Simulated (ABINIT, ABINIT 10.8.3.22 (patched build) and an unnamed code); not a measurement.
# Do two plane-wave codes agree on Diamond (Fd-3m, 2 atoms a cell)?

Wanted: a cross-check of GW on Diamond (Fd-3m, 2 atoms a cell) between programs and kinds of potentials.

Main program and level: ABINIT 10.8.3.22 (patched build) and the unnamed code; LDA and many-body steps on it, plane waves.

Report form: the programs' logs are mostly left out.

## 1. The starting structure

The structure is cubic, space group Fd-3m (No. 227). The conventional cell has a = 3.567 Å, b = 3.567 Å, c = 3.567 Å, α = 90.00°, β = 90.00°, γ = 90.00°. Nearest to C lie 4 C at 1.54 Å.

The cell and positions come from the Crystallography Open Database and are kept as given unless a step says otherwise.

## 2. Empty states on the mesh, 6×6×6 mesh, 82 bands

This step: ABINIT 10.8.3.22 (patched build); DFT, LDA, plane waves, norm-conserving pseudopotentials.

The sums over transitions need many empty states on a uniform mesh; this step solves for them.

Contents of run.abi:

```
acell 3*1.0 Angstrom
rprim 
  -0.000000000000 1.783370000000 1.783370000000
  1.783370000000 -0.000000000000 1.783370000000
  1.783370000000 1.783370000000 0.000000000000
ntypat 1
znucl 6
natom 2
typat 1 1
xred 
  -0.000000000000 0.000000000000 0.000000000000
  0.250000000000 0.250000000000 0.250000000000
pp_dirpath "pseudos"
pseudos "C.upf"
ecut 37
ngkpt 6 6 6
nshiftk 1
shiftk 0 0 0
kptopt 1
chksymbreak 0
iscf -2
irdden 1
istwfk *1
nband 82
nbdbuf 6
tolwfr 1e-09
nstep 60
prtvol 0
indata_prefix "in"
outdata_prefix "out"
tmpdata_prefix "tmp"
```

On the command line:

```
$ abinit run.abi > log
```

On 1 MPI rank of Arm Neoverse V2, shared host.

Numbers from this step:

```yaml
gap: 4.162 eV
k_of_the_valence_top: 0, 0, 0
k_of_the_conduction_bottom: 0.3333, 0.3333, 0
least_direct_gap: 5.561 eV
k_points_computed: 16
lowest_point_of_the_top_converged_band_above_the_valence_top: 175.9665 eV
```

On this mesh the gap is 4.162 eV.

The density comes from a self-consistent run that is not shown.

## 3. Screening, 6×6×6 mesh, 33 bands, screening to 141.5 eV

The RPA dielectric matrix is built and inverted for each q.

This step: RPA screening on LDA, plane waves, norm-conserving pseudopotentials.

run.abi: that of step 2 with these lines changed.

```diff
@@ -20,10 +20,11 @@
 chksymbreak 0
-iscf -2
-irdden 1
 istwfk *1
-nband 82
-nbdbuf 6
-tolwfr 1e-09
-nstep 60
-prtvol 0
+occopt 1
+irdwfk 1
+optdriver 3
+nband 33
+ecuteps 5.2
+inclvkb 2
+awtr 1
+symchi 1
 indata_prefix "in"
```

On the command line:

```
$ abinit run.abi > log
```

Numbers from this step:

| Property | Result |
| --- | --- |
| ε∞ with local fields, on this mesh, along the program's q direction | 5.847 |
| the same without local fields | 6.223 |
| plasma frequency | 31.18 eV |
| plane waves in the screening matrix | 51 |

Local fields lower ε∞ by 6 %. On a Γ-centred mesh this coarse the value itself is usually too large, while a short band sum pulls it down.

## 4. ABINIT, norm-conserving, Godby-Needs plasmon pole

The self-energy is evaluated for the states that the input lists, and the levels follow from it, in one-shot runs by the linearised quasiparticle equation.

This step: G0W0 on LDA, plane waves, norm-conserving pseudopotentials.

run.abi: that of step 3 with these lines changed.

```diff
@@ -23,8 +23,17 @@
 irdwfk 1
-optdriver 3
+optdriver 4
 nband 33
+gwcalctyp 0
+ecutsigx 37
+symsigma 1
+nkptgw 2
+kptgw 
+  0.0000000000 0.0000000000 0.0000000000
+  0.3333333333 0.3333333333 0.0000000000
+bdgw 
+  2 7
+  3 6
 ecuteps 5.2
-inclvkb 2
-awtr 1
-symchi 1
+irdscr 1
+ppmodel 1
 indata_prefix "in"
```

On the command line:

```
$ abinit run.abi > log
```

Hardware: 1 MPI rank.

This step gave:

```
G0W0 gap on the points computed              : 5.519 eV
starting gap on the mesh                     : 4.162 eV
k of the valence top                         : 0, 0, 0
k of the conduction bottom                   : 0.3333, 0.3333, 0
Z at the valence top                         : 0.832
Z at the conduction bottom                   : 0.841
least direct G0W0 gap on the computed points : 7.289 eV
```

The gap on the mesh goes from 4.16 eV to 5.52 eV, a correction of +1.36 eV.

## 5. Screening, 6×6×6 mesh, 33 bands, screening to 141.5 eV

This step: RPA screening on LDA, plane waves, norm-conserving pseudopotentials.

run.abi: that of step 4 with these lines changed.

```diff
@@ -23,17 +23,14 @@
 irdwfk 1
-optdriver 4
+optdriver 3
 nband 33
-gwcalctyp 0
-ecutsigx 37
-symsigma 1
-nkptgw 2
-kptgw 
-  0.0000000000 0.0000000000 0.0000000000
-  0.3333333333 0.3333333333 0.0000000000
-bdgw 
-  2 7
-  3 6
 ecuteps 5.2
-irdscr 1
-ppmodel 1
+inclvkb 2
+awtr 1
+symchi 1
+gwcalctyp 2
+nfreqre 16
+freqremax 40 eV
+nfreqim 8
+spmeth 1
+nomegasf 120
 indata_prefix "in"
```

On the command line:

```
$ abinit run.abi > log
```

Numbers from this step:

- ε∞ with local fields, on this mesh, along the program's q direction: 5.861
- the same without local fields: 6.239
- plasma frequency: 31.18 eV
- plane waves in the screening matrix: 51

## 6. ABINIT, norm-conserving, contour deformation

This step: G0W0 on LDA, plane waves, norm-conserving pseudopotentials.

run.abi: that of step 5 with these lines changed.

```diff
@@ -23,14 +23,16 @@
 irdwfk 1
-optdriver 3
+optdriver 4
 nband 33
+gwcalctyp 2
+ecutsigx 37
+symsigma 1
+nkptgw 2
+kptgw 
+  0.0000000000 0.0000000000 0.0000000000
+  0.3333333333 0.3333333333 0.0000000000
+bdgw 
+  2 7
+  3 6
 ecuteps 5.2
-inclvkb 2
-awtr 1
-symchi 1
-gwcalctyp 2
-nfreqre 16
-freqremax 40 eV
-nfreqim 8
-spmeth 1
-nomegasf 120
+irdscr 1
 indata_prefix "in"
```

On the command line:

```
$ abinit run.abi > log
```

Numbers from this step:

* G0W0 gap on the points computed: 5.538 eV
* starting gap on the mesh: 4.162 eV
* k of the valence top: 0, 0, 0
* k of the conduction bottom: 0.3333, 0.3333, 0
* Z at the valence top: 0.828
* Z at the conduction bottom: 0.838
* least direct G0W0 gap on the computed points: 7.300 eV

Against G0W0 in ABINIT (6×6×6 mesh, 33 bands, screening to 141.5 eV, Godby-Needs plasmon pole), the gap moves by +0.019 eV.

## 7. The unnamed code, norm-conserving, Godby-Needs plasmon pole

This step: unnamed code; G0W0 on LDA, plane waves, norm-conserving pseudopotentials.

G0W0 replaces the xc potential by the self-energy, built once from these orbitals. Only a window of levels is corrected, while the sums run over the empty bands that the input names.

Contents of input.yaml:

```yaml
crystal:
  lattice:
    - [0.0, 1.78337, 1.78337]
    - [1.78337, 0.0, 1.78337]
    - [1.78337, 1.78337, 0.0]
  atoms:
    - { symbol: C, position: [0.0, 0.0, 0.0] }
    - { symbol: C, position: [0.25, 0.25, 0.25] }
kpoints:
  mp_grid: { grid: [6, 6, 6] }
hamiltonian:
  xc: lda
  pseudopotentials: { kind: nc, accuracy: standard }
scf:
  occupations: { method: fixed }
gw:
  n_empty_bands: 29
  ecut_chi: 141.5
  qp_bands: [v2, c2]
  qp_kpoints: [[0.0, 0.0, 0.0], [0.3333333333333, 0.3333333333333, 0.0]]
  screening: { model: godby_needs }
  pair_densities: pseudo
  plasmon_pole_fit_frequency: 31.1835
basis:
  ecutwfc: 1006.82
```

On the command line:

```
$ dft run input.yaml --threads 1 --pin off --max-ram 1382MiB --backend cpu --events-out ev --progress --plain --runs-dir out
```

Run time: 3.1 s. Hardware: 1 thread; peak memory 0.24 GiB.

Numbers from this step:

| Item | Value |
| --- | --- |
| G0W0 gap on the points computed | 5.555 eV |
| starting gap on the mesh | 4.160 eV |
| Z at the valence top | 0.8312 |
| Z at the conduction bottom | 0.8405 |
| k of the valence top | 0, 0, 0 |
| k of the conduction bottom | 0, 0.3333, 0.3333 |
| gap by the linearised equation | 5.558 eV |

Against G0W0 in ABINIT (6×6×6 mesh, 33 bands, screening to 141.5 eV, Godby-Needs plasmon pole), the gap moves by +0.036 eV.

## 8. The unnamed code, PAW, contour deformation

This step: G0W0 on LDA, plane waves, PAW.

input.yaml, the sections that differ from step 7:

```yaml
hamiltonian:
  xc: lda
gw:
  n_empty_bands: 29
  ecut_chi: 141.5
  qp_bands: [v2, c2]
  qp_kpoints: [[0.0, 0.0, 0.0], [0.3333333333333, 0.3333333333333, 0.0]]
  screening: { model: contour_deformation }
# crystal, kpoints, scf: as in step 7
# basis: removed
```

Run time: 1.4 s. Hardware: 1 thread; peak memory 0.23 GiB.

This step gave:

| Property | Result |
| --- | --- |
| G0W0 gap on the points computed | 5.404 eV |
| starting gap on the mesh | 4.125 eV |
| Z at the valence top | 0.8275 |
| Z at the conduction bottom | 0.8376 |
| k of the valence top | 0, 0, 0 |
| k of the conduction bottom | 0, 0.3333, 0.3333 |
| gap by the linearised equation | 5.409 eV |

Against G0W0 in ABINIT (6×6×6 mesh, 33 bands, screening to 141.5 eV, contour deformation), the gap moves by −0.134 eV.

## 9. The unnamed code, norm-conserving, contour deformation

This step: G0W0 on LDA, plane waves, norm-conserving pseudopotentials.

input.yaml: that of step 8 with these lines changed.

```diff
@@ -12,2 +12,3 @@
   xc: lda
+  pseudopotentials: { kind: nc, accuracy: standard }
 scf:
@@ -20 +21,4 @@
   screening: { model: contour_deformation }
+  pair_densities: pseudo
+basis:
+  ecutwfc: 1006.82
```

It took 3.1 s on 1 thread; peak memory 0.23 GiB.

This step gave:

```
G0W0 gap on the points computed : 5.573 eV
starting gap on the mesh        : 4.160 eV
k of the valence top            : 0, 0, 0
k of the conduction bottom      : 0, 0.3333, 0.3333
gap by the linearised equation  : 5.577 eV
```

Against G0W0 in ABINIT (6×6×6 mesh, 33 bands, screening to 141.5 eV, contour deformation), the gap moves by +0.035 eV.

## 10. Side by side

Times are wall times on the hardware named with each run, good to a factor of about two.

```
                                              run   mesh  bands  screening cutoff (eV)  DFT gap (eV)  gap on the mesh (eV)  direct (eV)  ε∞ used   time
ABINIT, norm-conserving, Godby-Needs plasmon pole  6×6×6     33                  141.5         4.162                 5.519        7.289     5.85      -
     ABINIT, norm-conserving, contour deformation  6×6×6     33                  141.5         4.162                 5.538        7.300     5.86      -
unnamed code, norm-conserving, Godby-Needs plasmon pole  6×6×6     33                  141.5         4.160                 5.555            -     5.85  3.1 s
                unnamed, PAW, contour deformation  6×6×6     33                  141.5         4.125                 5.404            -     5.92  1.4 s
    unnamed, norm-conserving, contour deformation  6×6×6     33                  141.5         4.160                 5.573            -     5.85  3.1 s
```

## 11. Outcome

```yaml
abinit_norm_conserving_godby_needs_plasmon_pole: 5.519 eV
abinit_norm_conserving_contour_deformation: 5.538 eV
dft_norm_conserving_godby_needs_plasmon_pole: 5.555 eV
dft_paw_contour_deformation: 5.404 eV
dft_norm_conserving_contour_deformation: 5.573 eV
known_limits: not at the basis limit; coarse k mesh
```

In words: unnamed code, norm-conserving, Godby-Needs plasmon pole lies +0.036 eV from ABINIT, norm-conserving, Godby-Needs plasmon pole; the starts differ by −0.002 eV and the shifts by +0.038 eV. The unnamed code, PAW, contour deformation lies −0.134 eV from ABINIT, norm-conserving, contour deformation; the starts differ by −0.037 eV and the shifts by −0.097 eV. The unnamed code solves the quasiparticle equation for its root while ABINIT linearises it; linearised, the unnamed code gives 5.409 eV, −0.129 eV from ABINIT. The unnamed code, norm-conserving, contour deformation lies +0.035 eV from ABINIT, norm-conserving, contour deformation; the starts differ by −0.002 eV and the shifts by +0.037 eV. The unnamed code solves the quasiparticle equation for its root while ABINIT linearises it; linearised, the unnamed code gives 5.577 eV, +0.039 eV from ABINIT. Rows with PAW differ in potentials and in the treatment of core-valence exchange; only pairs with norm-conserving files and the same frequency model test the programs themselves. The unnamed code builds its density on the GW mesh itself and its time holds the whole chain; ABINIT read a density from a denser mesh. Bands and cutoff are finite, so the gap is not at the basis limit. The miss can reach some tenths of an eV and take either sign; the mesh is an error of its own. In the G0W0 runs levels were corrected at 2 k points alone, so a gap called «on the mesh» is the least over those, and an edge elsewhere would be missed. The 6×6×6 mesh is coarse for this cell (its supercell is 15 Å along the shortest edge). The RPA ε∞ on it, from the LDA start, is 5.85; such meshes misread the long-range screening, most where the gap is narrow.

[Paths, hosts, dates, memory and timing lines, banners, echoed tables and standing remarks are left out of the program output.]

[Logs are printed without paths, hosts, clocks, repeated set-up lines and the standing remarks that a program may print on its own settings, such as how far it seeks lower states.]

[Runs of the session that timed out or met a known fault of the program may be left out.]

[Hosts, paths, dates, database ids (printed as entryN), source tags and the programs' standing remarks are cut or masked in the printed files.]

[G0W0 gaps are taken among the corrected bands and points alone; a level outside them can change the order at an edge.]

[Where the unnamed code stands beside ABINIT at settings called matched, ABINIT's density can come from a denser mesh and the files from another edition; pairs whose starting gaps differed by over 0.03 eV were left out, so agreement reads better than it is.]
